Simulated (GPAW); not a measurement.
# Magnetic state of FeI2 from several starts, part 2 of 2

Aim: find out whether FeI2 carries moments, and which collinear order costs least.

GPAW 26.7.0; PBE with U = 4.5 eV on Fe d; plane waves with GPAW's PAW setups, scalar-relativistic.

So far. Step 2 (Order 1, typed as ferro +): After 15 cycles the largest moment stands at 3.64 μB.

The database entry behind the starting cell has ideal inner coordinates that were not refined, so it need not match the best structure at ambient conditions.

## (3) Order 2, typed as antiferro q=(0,1/2,0) +-

An opposed order shows whether the pairs that it reverses prefer unlike signs.

This order needs a doubled cell of 6 atoms. Its mesh is chosen so that both cells sample the same points.

Input file order2.py:

```python
import json
import numpy as np
from ase import Atoms
from ase.parallel import paropen, parprint
from gpaw import GPAW

atoms = Atoms(['Fe', 'Fe', 'I', 'I', 'I', 'I'],
    cell=[[4.04, 0.0, 0.0],
         [-4.04, 6.99748526, 0.0],
         [0.0, 0.0, 6.75]],
    scaled_positions=[[0.0, 0.0, 0.0],
         [0.0, 0.5, 0.0],
         [0.33333333, 0.33333333, 0.25],
         [0.33333333, 0.83333333, 0.25],
         [0.66666667, 0.16666667, 0.75],
         [0.66666667, 0.66666667, 0.75]],
    pbc=True,
    magmoms=[4.0, -4.0, 0.0, 0.0, 0.0, 0.0])
atoms.calc = GPAW(mode={'name': 'pw', 'ecut': 550},
    xc='PBE',
    kpts={'size': (6, 3, 6), 'gamma': True},
    occupations={'name': 'fermi-dirac', 'width': 0.05},
    convergence={'density': 1e-05, 'energy': 1e-05},
    maxiter=200,
    setups={'Fe': ':d,4.5'},
    symmetry={'tolerance': 1e-4},
    txt='order2.txt')
e = atoms.get_potential_energy(force_consistent=True)
res = {'free_energy': e, 'energy_sigma0': atoms.get_potential_energy(), 'fermi_energy': atoms.calc.get_fermi_level()}
res['moments'] = atoms.get_magnetic_moments().tolist()
res['total'] = atoms.get_magnetic_moment()
parprint('site moments (muB):', np.round(res['moments'], 3))
parprint(f"total moment: {res['total']:.3f} muB")
parprint(f'free energy: {e:.6f} eV')
atoms.calc.write('order2.gpw')
with paropen('results.json', 'w') as f:
    json.dump(res, f)
```

The run is started by

```bash
OMP_NUM_THREADS=1 mpirun -n 4 gpaw python order2.py > order2.log
```

Numbers of over 12 decimals in the logs are rounded to 6 here.

What it wrote:

```text
site moments (muB): [ 3.563 -3.563 -0.011  0.011  0.011 -0.011]
total moment: 0.000 muB
free energy: -23.094923 eV

--- order2.txt ---
Input parameters:
  mode=PW(ecut=550),
  convergence={'density': 1e-05, 'energy': 1e-05},
  kpts=MonkhorstPack(size=(6, 3, 6), gamma=True),
  maxiter=200,
  occupations=Occupations(name='fermi-dirac', width=0.05),
  setups={'Fe': ':d,4.5'},
  symmetry=Symmetry(tolerance=0.0001),
  xc=XC(name='PBE')

Diagonalizing LCAO Hamiltonian
Converting LCAO to pw mode

               I

                  I

           I

              I
         Fe

            Fe

Atoms  # Å, Bohr magnetons
|   | symbol |         x |        y |        z |    initial magnetic moments |
|---|--------|-----------|----------|----------|-----------------------------|
| 0 |     Fe |  0.000000 | 0.000000 | 0.000000 | ( 0.0000,  0.0000,  4.0000) |
| 1 |     Fe | -2.020000 | 3.498743 | 0.000000 | ( 0.0000,  0.0000, -4.0000) |
| 2 |      I |  0.000000 | 2.332495 | 1.687500 | ( 0.0000,  0.0000,  0.0000) |
| 3 |      I | -2.020000 | 5.831238 | 1.687500 | ( 0.0000,  0.0000,  0.0000) |
| 4 |      I |  2.020000 | 1.166248 | 5.062500 | ( 0.0000,  0.0000,  0.0000) |
| 5 |      I |  0.000000 | 4.664990 | 5.062500 | ( 0.0000,  0.0000,  0.0000) |

Unit cell  # Å
| periodic |         x |        y |        z |  lengths |     angles |
|----------|-----------|----------|----------|----------|------------|
|      yes |  4.040000 | 0.000000 | 0.000000 | 4.040000 |  90.000000 |
|      yes | -4.040000 | 6.997485 | 0.000000 | 8.080000 |  90.000000 |
|      yes |  0.000000 | 0.000000 | 6.750000 | 6.750000 | 120.000000 |

Number of symmetries: 2

BZ-sampling:
  Number of BZ points: 108
  Number of IBZ points: 56

  Monkhorst-Pack size: [6, 3, 6]
  Monkhorst-Pack shift: [0.083333, 0.0, 0.083333]

Plane wave coefficients: 5618
Cutoff: 550.0 eV

Spin-components: 2 (collinear spins)
Bands:           31
Projectors:      32
Spin-degeneracy: 1
Datatype:        complex128

Parallelization:
  kpt:    4
  domain: 1
  band:   1

Density:
  Valence electrons: 44.0
  Components: 2
  Grid points: [24 45 40]
  Charge: 0.0  # |e|

Potential:
  Grid points: [24 45 40]

[... setups left out ...]
Reference energy: -843402.091865  # eV

eigensolver:
  PPCG
  Converge bands: occupied
  niter=2

density mixing:
  MSR1-Mixer
  Pratt-step length: 0.05
  Maximum mixing coefficient: 0.75
  Old densities: 10
  SVD Regularization: 0.005
  Good broyden scale: 1.0
  Trust region scale: 1.0
  Backstep threshold: 4.0
  History deletion threshold: 6.0
  Fourier metric: weight=20.0, sigma=0.015

occupation numbers:
  Fermi-Dirac:
    width: 0.0500  # eV

poisson solver:
  ecut: 4400.0  # eV

xc functional:
  name: PBE with 2 nearest neighbor stencil

convergence criteria:
- Maximum integral of absolute [dens]ity change: 1e-05 electrons / valence electron
- Maximum [total energy] change in last 3 cyles: 1e-05 eV / valence electron
- Maximum integral of absolute [eigenst]ate change: 4e-08 eV^2 / valence electron
maximum number of iterations: 200

SCF iterations
|iter     |      energy | eigst |  dens |  magmom |
|---------|-------------|-------|-------|---------|
|iter:   1|  -20.291958 | -0.06 |       |  +0.0000|
|iter:   2|  -20.302976 | -1.88 | -1.14 |  +0.0000|
|iter:   3|  -20.551479 | -2.45 | -1.17 |  -0.0018|
|iter:   4|  -21.353698 | -1.94 | -1.39 |  +0.0560|
|iter:   5|  -21.519071 | -2.10 | -1.27 |  -0.0122|
|iter:   6|  -23.013229 | -1.28 | -1.45 |  -0.0911|
|iter:   7|  -22.942822 | -1.81 | -1.75 |  -0.1667|
|iter:   8|  -23.021053 | -2.16 | -1.70 |  -0.0972|
|iter:   9|  -23.074938 | -2.54 | -2.08 |  -0.0737|
|iter:  10|  -23.083385 | -3.63 | -2.36 |  -0.0456|
[... 19 iterations left out ...]
|iter:  30|  -23.094735c| -5.53 | -4.35 |  -0.0000|
|iter:  31|  -23.094741c| -5.90 | -4.50 |  +0.0000|
|iter:  32|  -23.095410 | -5.65 | -4.46 |  +0.0000|
|iter:  33|  -23.096427 | -5.90 | -4.23 |  +0.0000|
|iter:  34|  -23.095030 | -5.54 | -4.44 |  +0.0000|
|iter:  35|  -23.094850 | -6.43 | -4.31 |  +0.0000|
|iter:  36|  -23.094987c| -6.94 | -4.44 |  +0.0000|
|iter:  37|  -23.094935c| -7.40c| -4.69 |  +0.0000|
|iter:  38|  -23.095023c| -7.23 | -4.96 |  +0.0000|
|iter:  39|  -23.094923c| -7.89c| -5.00c|  +0.0000|

Converged in 39 steps
Energy contributions relative to reference atoms: (reference = -843402.091865)

Energy contributions:
  Kinetic:          83.517765
  Coulomb:         -71.623965
  Zero:             -0.284384
  External:          0.000000
  Xc:              -34.704339
  Entropy:          -0.000000
  Spinorbit:         0.000000
  ----------------------------
  Free energy:     -23.094923
  Extrapolated:    -23.094923

dipole moment: (-9.640900, -16.698497, -32.215848)  # |e|*Ang

Total magnetic moment: (0.000000, 0.000000, 0.000000)

Local magnetic moments
|        x |        y |         z |
|----------|----------|-----------|
| 0.000000 | 0.000000 |  3.562869 |  # Fe   0
| 0.000000 | 0.000000 | -3.562866 |  # Fe   1
| 0.000000 | 0.000000 | -0.010532 |  # I    2
| 0.000000 | 0.000000 |  0.010532 |  # I    3
| 0.000000 | 0.000000 |  0.010532 |  # I    4
| 0.000000 | 0.000000 | -0.010532 |  # I    5

Fermi level: 4.823
Eigenvalues  # (at kpt = [0.000, 0.000, 0.000])
| band index |      eig [eV] | occ [0-1] |      eig [eV] | occ [0-1] |
|------------|---------------|-----------|---------------|-----------|
|          0 |        -8.899 |     1.000 |        -8.899 |     1.000 |
|        ... |               |           |               |           |
|         14 |         2.084 |     1.000 |         2.084 |     1.000 |
|         15 |         2.664 |     1.000 |         2.664 |     1.000 |
|         16 |         2.762 |     1.000 |         2.762 |     1.000 |
|         17 |         3.389 |     1.000 |         3.389 |     1.000 |
|         18 |         3.405 |     1.000 |         3.405 |     1.000 |
|         19 |         3.476 |     1.000 |         3.476 |     1.000 |
|         20 |         3.511 |     1.000 |         3.511 |     1.000 |
|         21 |         3.544 |     1.000 |         3.545 |     1.000 |
|         22 |         6.555 |     0.000 |         6.555 |     0.000 |
|         23 |         6.706 |     0.000 |         6.706 |     0.000 |
|         24 |         6.764 |     0.000 |         6.763 |     0.000 |
|         25 |         7.266 |     0.000 |         7.266 |     0.000 |
|         26 |         7.664 |     0.000 |         7.664 |     0.000 |
|         27 |         7.900 |     0.000 |         7.899 |     0.000 |
|         28 |         8.444 |     0.000 |         8.444 |     0.000 |
|         29 |         8.939 |     0.000 |         8.939 |     0.000 |
|         30 |         9.611 |     0.000 |         9.612 |     0.000 |

Gap: 2.360 eV
Transition (v -> c):
  (s=1, k=6, n=21, [0.00, 0.33, 0.00]) -> (s=1, k=46, n=22, [0.50, 0.00, 0.00])
Direct/indirect transitions are different
Direct gap: 2.699 eV
Transition at: (s=0->1, k=46, n=21, [0.50, 0.00, 0.00])
```

Spin moment in the augmentation sphere by atom:

```csv
atom,spin moment in the augmentation sphere (μB)
Fe1,3.56
Fe2,-3.56
I3,-0.01
I4,0.01
I5,0.01
I6,-0.01
```

Read from the output:

* magnetization: 0 μB
* final state: antiferromagnetic

It lies 1136 meV a seeded atom under the first start, and its largest moment is 3.56 μB against 3.64 μB.

## (4) Start 3: no spin polarisation

A run without seeds gives the energy of the state without moments.

Input file nospin.py:

```python
import json
import numpy as np
from ase import Atoms
from ase.parallel import paropen, parprint
from gpaw import GPAW

atoms = Atoms(['Fe', 'I', 'I'],
    cell=[[4.04, 0.0, 0.0],
         [-2.02, 3.49874263, 0.0],
         [0.0, 0.0, 6.75]],
    scaled_positions=[[0.0, 0.0, 0.0],
         [0.33333333, 0.66666667, 0.25],
         [0.66666667, 0.33333333, 0.75]],
    pbc=True)
atoms.calc = GPAW(mode={'name': 'pw', 'ecut': 550},
    xc='PBE',
    kpts={'size': (6, 6, 6), 'gamma': True},
    occupations={'name': 'fermi-dirac', 'width': 0.05},
    convergence={'density': 1e-05, 'energy': 1e-05},
    maxiter=200,
    setups={'Fe': ':d,4.5'},
    symmetry={'tolerance': 1e-4},
    txt='nospin.txt')
e = atoms.get_potential_energy(force_consistent=True)
res = {'free_energy': e, 'energy_sigma0': atoms.get_potential_energy(), 'fermi_energy': atoms.calc.get_fermi_level()}
parprint(f'free energy: {e:.6f} eV')
atoms.calc.write('nospin.gpw')
with paropen('results.json', 'w') as f:
    json.dump(res, f)
```

The run is started by

```bash
OMP_NUM_THREADS=1 mpirun -n 4 gpaw python nospin.py > nospin.log
```

What it wrote:

```text
free energy: -9.193847 eV

--- nospin.txt ---
Input parameters:
  mode=PW(ecut=550),
  convergence={'density': 1e-05, 'energy': 1e-05},
  kpts=MonkhorstPack(size=(6, 6, 6), gamma=True),
  maxiter=200,
  occupations=Occupations(name='fermi-dirac', width=0.05),
  setups={'Fe': ':d,4.5'},
  symmetry=Symmetry(tolerance=0.0001),
  xc=XC(name='PBE')

Diagonalizing LCAO Hamiltonian
Converting LCAO to pw mode

             I

[...]
|          5 |         1.728 |     2.000 |
|          6 |         2.590 |     2.000 |
[...]
|         13 |         7.420 |     0.000 |
|         14 |         8.557 |     0.000 |
|         15 |        10.830 |     0.000 |
|         16 |        10.830 |     0.000 |

Gap: 2.553 eV
Transition (v -> c):
  (s=0, k=0, n=10, [0.00, 0.00, 0.00]) -> (s=0, k=9, n=11, [0.17, 0.00, 0.50])
Direct/indirect transitions are different
Direct gap: 2.762 eV
Transition at: (s=0, k=0, n=10, [0.00, 0.00, 0.00])

[key lines of the parts left out:]
Free energy:      -9.193847
Converged in 15 steps
dipole moment: (-4.818129, -8.345244, -16.100182)  # |e|*Ang
Fermi level: 4.461
```

Numbers from this step:

| Quantity | Value |
| --- | --- |
| final state | non-magnetic (no spin polarisation) |

It lies 1218 meV a seeded atom over the first start.

## (5) The states side by side

These are free energies at a smearing of 0.05 eV, so its entropy term is in the differences. They are divided by the number of seeded atoms, so that cells of unlike size compare. Wavevectors q in the names are fractions of the reciprocal vectors of the first run's cell.

Orders:

```csv
start,final state,typed order kept,energy over the lowest (meV a seeded atom),largest site moment (μB),net moment (μB a primitive cell),mesh matched
ferro +,ferromagnetic,yes,1136,3.641,4,yes
"antiferro q=(0,1/2,0) +-",antiferromagnetic,yes,0,3.563,0,yes
no spin polarisation,non-magnetic,-,2354,0,0,yes
```

## (6) What came out

| Quantity | Value |
| --- | --- |
| moments, largest by run | 3.64, 3.56, 0 μB |
| spread of the energies | 2354 meV a seeded atom |

What this shows: No order can be named lowest. Under a U these runs may have ended in unlike orbital states: their energies lie far apart for exchange between like ions, or the runs differ in kind. The occupations were not compared, so the differences can't be taken as exchange energies. Under a U a part-filled d shell can order its orbitals; no such lower state was searched for, and the cell's symmetry can forbid it.

[Logs and program files are shortened in this print: banners, set-up blocks, solver, clock and traceback lines can be left out without a mark of their own.]

[Logs are printed without paths, hosts, clocks, repeated set-up lines and the standing remarks that a program may print on its own settings, such as how far it seeks lower states.]

[Hosts, paths, dates, database ids (printed as entryN), source tags and the programs' standing remarks are cut or masked in the printed files.]

[Where a cell is said to come from a database of computed structures, the database is the Materials Project.]
